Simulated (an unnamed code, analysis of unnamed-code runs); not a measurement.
# MgO (Fm-3m):V_O (F centre), energy along the line between two charge states (+1/0)

Aim: the energy curves of two charge states of V_O (F centre) in MgO (Fm-3m) along the line between their structures, and what follows for transitions and capture. Model: a cell of 64 host atoms with 1 O taken out, both states relaxed beforehand.

Method: plane-wave PAW DFT, PBEsol; two charge states of a defect supercell on the line between their minima, with what follows for optical transitions and capture, in the unnamed code.

Report form: the programs' logs are mostly left out.

## Step 1: The structure

The cell holds 63 atoms: 32 Mg and 31 O. Its edges and angles: a = 8.429 Å, b = 8.429 Å, c = 8.429 Å, α = 90.0°, β = 90.0°, γ = 90.0°. It derives from MgO (space group Fm-3m). Nearest the centre at fractional (0.250, 0.500, 0.500): Mg56 at 2.13 Å, Mg12 at 2.13 Å, Mg27 at 2.13 Å, Mg19 at 2.14 Å, Mg28 at 2.14 Å, Mg25 at 2.14 Å, O45 at 2.98 Å, O60 at 2.98 Å.

Screening for the image-charge correction: ε∞ = 3.25, ε0 = 10.37, from a response run on this crystal (DFPT, PBEsol) at that run's own cell.

The cell's shortest repeat is 8.4 Å.

Found beforehand by place-levels on the two relaxed states: the level (+1/0) lies 2.34 eV above the valence top of a gap of 4.61 eV (PBEsol).

## Step 2: Charge 0 at its own minimum

This point is the zero of the line: the relaxed structure of the state that holds the electron.

Contents of cc1.q0.l0/input.yaml:

```yaml
crystal:
  lattice:
    - [8.4288076, 0.0, 0.0]
    - [0.0, 8.4288076, 0.0]
    - [0.0, 0.0, 8.4288076]
  atoms:
    - { symbol: Mg, position: [-0.00069506899, 0.0004289823, -0.00036037479] }
    - { symbol: Mg, position: [-0.00061293738, 0.25045304456, 0.24966447577] }
    - { symbol: Mg, position: [0.24936267142, 0.00042954702, 0.24902321975] }
    - { symbol: Mg, position: [0.24936312468, 0.24981462783, -0.00036069606] }
    - { symbol: O, position: [-0.0005141325, 0.00042904746, 0.24976308697] }
    - { symbol: O, position: [-0.00051092137, 0.25055458539, -0.00036230447] }
    - { symbol: O, position: [0.24936366815, 0.00042945736, -0.00036347697] }
    - { symbol: O, position: [0.24936322895, 0.25022287043, 0.24943420704] }
    - { symbol: Mg, position: [-0.00125275059, 0.00042877581, 0.49963780296] }
    - { symbol: Mg, position: [-0.00061311541, 0.25045402604, 0.74961276104] }
    - { symbol: Mg, position: [0.24936185602, 0.00043050242, 0.7502516986] }
    - { symbol: Mg, position: [0.24936085194, 0.24748564395, 0.49963815816] }
    - { symbol: O, position: [-0.00051168813, 0.00043123716, 0.74951203236] }
    - { symbol: O, position: [-0.00083865972, 0.25022717972, 0.49963641664] }
    - { symbol: O, position: [0.24936138687, 0.00042801754, 0.49963451901] }
    - { symbol: O, position: [0.24936508365, 0.25022598242, 0.74984200346] }
    - { symbol: Mg, position: [-0.00125225964, 0.50042906184, -0.00036042188] }
    - { symbol: Mg, position: [-0.00061227335, 0.75040491463, 0.24966408272] }
    - { symbol: Mg, position: [0.24936212208, 0.50042744213, 0.24670014473] }
    - { symbol: Mg, position: [0.24936253416, 0.75104339271, -0.00035986082] }
    - { symbol: O, position: [-0.00084751178, 0.50042899269, 0.2494303202] }
    - { symbol: O, position: [-0.00051287474, 0.75030424941, -0.00036398298] }
    - { symbol: O, position: [0.2493627541, 0.5004309195, -0.00035990806] }
    - { symbol: O, position: [0.24936091438, 0.75063397202, 0.24943060239] }
    - { symbol: Mg, position: [-0.00357905082, 0.50043489233, 0.4996334748] }
    - { symbol: Mg, position: [-0.00061268348, 0.75040609319, 0.74961219229] }
    - { symbol: Mg, position: [0.24936127229, 0.50042743377, 0.75258540016] }
    - { symbol: Mg, position: [0.24936338653, 0.753371273, 0.49963363824] }
    - { symbol: O, position: [-0.00083823432, 0.50043014788, 0.74983884763] }
    - { symbol: O, position: [-0.00084655141, 0.75063504302, 0.49963753955] }
    - { symbol: O, position: [0.2493623853, 0.75063446592, 0.74984120586] }
    - { symbol: Mg, position: [0.49941937002, 0.00042795458, -0.00036197864] }
    - { symbol: Mg, position: [0.49933679883, 0.25045351044, 0.24966253987] }
    - { symbol: Mg, position: [0.74936063388, 0.00042897454, 0.2495823429] }
    - { symbol: Mg, position: [0.74936315959, 0.25037237651, -0.00036039303] }
    - { symbol: O, position: [0.49923722245, 0.00042640294, 0.24976322074] }
    - { symbol: O, position: [0.49923794231, 0.25055348277, -0.00036202114] }
    - { symbol: O, position: [0.74936141024, 0.00042748724, -0.00036148807] }
    - { symbol: O, position: [0.74936123437, 0.2505537191, 0.24976351365] }
    - { symbol: Mg, position: [0.49997650955, 0.00042719161, 0.49963876171] }
    - { symbol: Mg, position: [0.49933817662, 0.25045400434, 0.74961373837] }
    - { symbol: Mg, position: [0.74936206975, 0.00042996217, 0.74969503901] }
    - { symbol: Mg, position: [0.74936169746, 0.24981622418, 0.49963792298] }
    - { symbol: O, position: [0.49923690916, 0.00042880525, 0.74951199167] }
    - { symbol: O, position: [0.49956221508, 0.25022645401, 0.49963604842] }
    - { symbol: O, position: [0.74936123981, 0.00043238451, 0.49963715755] }
    - { symbol: O, position: [0.74936089492, 0.25055566759, 0.74951110465] }
    - { symbol: Mg, position: [0.49997726103, 0.50042767773, -0.00036129027] }
    - { symbol: Mg, position: [0.49933600391, 0.75040282323, 0.24966286838] }
    - { symbol: Mg, position: [0.74936113556, 0.50042901292, 0.24902352172] }
    - { symbol: Mg, position: [0.74936242648, 0.75048529546, -0.00035940622] }
    - { symbol: O, position: [0.49957046174, 0.50042862854, 0.24943070049] }
    - { symbol: O, position: [0.4992385636, 0.75030284605, -0.00036318919] }
    - { symbol: O, position: [0.74936182433, 0.50042926814, -0.0003647298] }
    - { symbol: O, position: [0.74936299438, 0.75030471229, 0.24976285113] }
    - { symbol: Mg, position: [0.50230415038, 0.50043455534, 0.49963318161] }
    - { symbol: Mg, position: [0.49933781094, 0.75040397433, 0.74961197043] }
    - { symbol: Mg, position: [0.74936261017, 0.50043020562, 0.75025095678] }
    - { symbol: Mg, position: [0.74936210198, 0.75104589423, 0.49963699244] }
    - { symbol: O, position: [0.49956152476, 0.50042973911, 0.74983856186] }
    - { symbol: O, position: [0.49957320275, 0.75063610722, 0.49963688522] }
    - { symbol: O, position: [0.7493620144, 0.50042802214, 0.49963798822] }
    - { symbol: O, position: [0.7493633123, 0.75030434108, 0.74951239275] }
  host:
    repeats: [2, 2, 2]
    atoms:
      - { symbol: Mg, position: [0.0, 0.0, 0.0] }
      - { symbol: Mg, position: [0.0, 0.5, 0.5] }
      # ... 6 more atoms of the perfect host
basis:
  ecutwfc: 420
  xc_grid: 2
hamiltonian:
  xc: pbesol
kpoints:
  mp_grid: { grid: [1, 1, 1] }
scf:
  occupations: { method: fermi_dirac, width: 0.01 }
  max_iter: 60
output:
  forces: true
  charged_corrections:
    epsilon: 3.25
    static_epsilon: 10.37
    defect_position: [0.25, 0.5, 0.5]
  eigenvalues: true
checkpoint:
  read: "../q0.relax_smeared.run"
  write: "../cc1.q0.l0.run"
  compress: false
  write_wavefunctions: false
  write_every: 100000
```

The run is started by

```sh
$ dft run input.yaml --threads 4 --pin off --max-ram 7536MiB --backend cpu --events-out ev --progress --plain --runs-dir out
```

Run time: 4.4 s. Hardware: 4 threads of AMD EPYC 7B13 (Zen 3), shared host; peak memory 0.88 GiB.

## Step 3: The two energy curves

The two minima differ in many coordinates; the straight line between them reduces these to one, along which both energy curves can be drawn. Points beyond both ends test how harmonic the wells are.

Structures on the straight line R(λ) = R₀ + λ (R₁ − R₀), with the centre of mass held: λ = 0 is the minimum of charge 0, λ = 1 that of charge +1. Each run starts from a saved state.

One of them, charge +1, moment 1, at λ = -0.5:

The input cc1.qp1_M1.lm0.5/input.yaml repeats cc1.q0.l0/input.yaml but for the atoms, which stand at λ = -0.5, and these sections:

```yaml
total_charge: 1
magnetization:
  spin_polarized: true
  initial_magnetization: 1
  spin_locking: { lock_magnetization: hard }
output:
  forces: true
  charged_corrections:
    epsilon: 3.25
    static_epsilon: 10.37
    defect_position: [0.25, 0.5, 0.5]
checkpoint:
  read: "../qp1_M1.relax_smeared.run"
  write: "../cc1.qp1_M1.lm0.5.run"
  compress: false
  write_wavefunctions: false
  write_every: 100000
```

Elapsed: 11 s, on 4 threads; peak memory 1.4 GiB; 39 s of CPU time.

One of them, charge 0, at λ = -0.5:

The input cc1.q0.lm0.5/input.yaml has the atoms of cc1.qp1_M1.lm0.5/input.yaml; these sections differ:

```yaml
checkpoint:
  read: "../q0.relax_smeared.run"
  write: "../cc1.q0.lm0.5.run"
  compress: false
  write_wavefunctions: false
  write_every: 100000
```

Left out against it: total_charge and magnetization.

Elapsed: 5 s, on 4 threads; peak memory 0.89 GiB; 17 s of CPU time.

All points, each state counted from its own lowest energy (eV):

```tsv
λ	Q (amu½ Å)	charge +1, moment 1	charge 0
-0.5	-0.513	1.0322	0.1039
-0.25	-0.256	0.7175	0.0256
0	0.000	0.4595	0.0000
0.25	0.256	0.2586	0.0254
0.5	0.513	0.1150	0.1000
0.75	0.769	0.0287	0.2216
1	1.025	0.0000	0.3882
1.25	1.282	0.0288	0.5978
1.5	1.538	0.1149	0.8486
```

The 18 points took 2.1 min together, 5.9 s each at the median.

On a common scale the upper curve is charge +1 with an electron at the conduction bottom, so its minimum is set 2.27 eV (gap less level) over that of charge 0.

## Step 4: The curves put together

Each curve is fitted by a parabola E = ½ Ω² Q² through its own minimum; ħΩ is the phonon energy of the one effective mode and S = relaxation energy / ħΩ its Huang–Rhys factor.

ΔQ = 1.025 amu½ Å, ΔR = 0.220 Å, so the mode's mass is 21.8 amu.

```tsv
state	ħΩ (meV)	relaxation energy (eV)	S	largest miss of the parabola (meV)
charge +1, moment 1	60.4	0.460	7.61	0.6
charge 0	55.0	0.388	7.05	8.7
```

Move from the lower to the upper state's minimum by atom:

```tsv
atom	x (Å)	y (Å)	z (Å)	size
Mg19	0.0000	0.0000	-0.0740	0.0740
Mg56	0.0740	0.0000	0.0000	0.0740
Mg25	-0.0740	0.0000	0.0000	0.0740
Mg28	0.0000	0.0740	0.0000	0.0740
Mg12	0.0000	-0.0740	0.0000	0.0740
Mg27	0.0000	0.0000	0.0740	0.0740
O61	-0.0240	-0.0240	0.0000	0.0339
O21	0.0240	0.0000	0.0240	0.0339
O52	-0.0240	0.0000	0.0240	0.0339
O30	0.0240	-0.0240	0.0000	0.0339
O24	0.0000	-0.0240	0.0240	0.0339
O8	0.0000	0.0240	0.0240	0.0339
```

## Step 5: Vertical changes of charge, corrected

In an optical transition the ions can't follow, so only the electrons screen the change of charge; place-levels corrects the end points with that in mind.

Contents of cc1.vertical.yaml:

```yaml
host:
  run: host.point.run
states: [qp1_M1.point.run, q0.point.run]
geometry_from:
  qp1_M1.point.run: qp1_M1.relax_smeared.run
  q0.point.run: q0.relax_smeared.run
  cc1.qp1_M1.l1.run: qp1_M1.relax_smeared.run
  cc1.q0.l0.run: q0.relax_smeared.run
chemical_potentials:
  O:
    energy: -558.282649
    dataset: "<sha256 of the dataset>"
epsilon: 3.25
static_epsilon: 10.37
vertical:
  - { from: cc1.qp1_M1.l1.run, to: cc1.q0.l1.run, alignment: { sites: { defect_position: [0.25, 0.5, 0.5] } } }
  - { from: cc1.q0.l0.run, to: cc1.qp1_M1.l0.run, alignment: { sites: { defect_position: [0.25, 0.5, 0.5] } } }
```

The run is started by

```sh
$ dft place-levels cc1.vertical.yaml -- --threads 4 --pin off --max-ram 7536MiB
```

The job ended after 0.34 s (4 threads).

Vertical changes of charge, corrected (eV). The first two columns give the cost with the electron taken from or given to that edge; the vertical level is the first column, with its sign turned where an electron leaves. One-particle levels count from the valence top, with their correction in brackets; a star marks one that the program finds not clear of the host's bands.

```tsv
charges	cost, electron at the valence top	cost, electron at the conduction bottom	correction	one-particle level, first charge	second charge
+1 to 0	3.17	-1.44	0.36	2.60 (-0.28)	3.88 (+1.01)
0 to +1	-1.40	3.21	0.56	2.28 (+0.12)	0.70 (-1.23)
```

## Step 6: Orbitals for the electron–phonon coupling

The coupling needs overlaps of orbitals at neighbouring structures, which the program takes from norm-conserving runs with a tight threshold. They are made at the minimum of charge 0, the less charged state, and at four steps along the line, two short and two twice as long. The cutoff is set under the files' recommended 1143 eV to save time; its effect on the coupling is not tested here.

The input cc1.nc0/input.yaml has the atoms of cc1.q0.l0/input.yaml; these sections differ:

```yaml
crystal:
  symmetry: { detect: false }
basis:
  xc_grid: 2
  ecutwfc: 820
hamiltonian:
  xc: pbesol
  pseudopotentials: { kind: nc }
scf:
  occupations: { method: fermi_dirac, width: 0.01 }
  max_iter: 120
  lower_state_search: "off"
  n_extra_bands: 81
  convergence: { dr2_threshold: "1.0e-12 eV" }
output:
  orbitals: { bands: [v30, c30], seedname: "../cc1.nc0" }
  eigenstates: { localisation: true }
checkpoint:
  write: "../cc1.nc0.run"
  compress: false
  write_wavefunctions: true
  write_every: 100000
```

Left out against it: crystal.host.

The run is started by

```sh
$ dft run input.yaml --threads 4 --pin off --max-ram 7536MiB --backend cpu --events-out ev --progress --plain --runs-dir out
```

Run time: 14 s. Hardware: 4 threads; peak memory 1.6 GiB; 52 s of CPU time.

Levels next to the filling edge (bands from 0):

```tsv
spin	band	energy (eV)	occupation	spread over (atoms)
both	247	7.174	2.00	14.7
both	248	7.174	2.00	14.6
both	249	7.761	2.00	33.6
both	250	7.761	2.00	33.5
both	251	7.761	2.00	33.5
both	252	10.116	2.00	14.1
both	253	12.944	0.00	61.4
both	254	14.553	0.00	17.1
both	255	14.553	0.00	16.2
both	256	14.553	0.00	16.9
both	257	15.597	0.00	58.1
```

The displaced runs:

```tsv
Q (amu½ Å)	outcome	energy less the first (meV)	time
-0.3329	converged	44.22	14 s
-0.1665	converged	11.06	12 s
0.1665	converged	10.53	13 s
0.3329	converged	42.15	14 s
```

## Step 7: The coupling

The slope of the matrix element between the defect level and the band-edge states, along the line, is the coupling that drives capture.

Contents of cc1.yaml:

```yaml
reference: cc1.nc0.orbitals
displaced: [cc1.nc1.orbitals, cc1.nc2.orbitals, cc1.nc3.orbitals, cc1.nc4.orbitals]
states: [v8, c8]
```

The run is started by

```sh
$ dft overlap-orbitals cc1.yaml
```

It took 0.31 s on 4 threads.

W = d⟨defect|H|band⟩/dQ in eV amu⁻½ Å⁻¹, root mean square over the states named: the first spread-out states under and over the defect level, with partners within 0.06 eV, five at most; they need not be the host's band edges:

```tsv
carrier	spin	defect level	edge states	|W|	|W| with the projectors' correction	fit error	slope of the defect level (same unit)
hole	both	v1	v2 v3 v4	1.5e-5	1.4e-5	3.6e-8	0.799
electron	both	v1	c1	0.294	0.300	7.4e-4	0.799
```

The largest couplings of the defect level to single states of the window: c1 (+2.83 eV) 0.30, c8 (+5.53 eV) 0.041, c2 (+4.44 eV) 1.3e-4, c3 (+4.44 eV) 1.3e-4, c7 (+5.48 eV) 2.9e-5.

(Continued in part 2 of 2.)

[Logs are printed without paths, hosts, clocks, repeated set-up lines and the standing remarks that a program may print on its own settings, such as how far it seeks lower states.]

[Hosts, paths, dates, database ids (printed as entryN), source tags and the programs' standing remarks are cut or masked in the printed files.]

[For some hosts the program warned that the k-mesh of the response run may be too coarse for force constants and the static dielectric constant; such warnings are not shown here.]
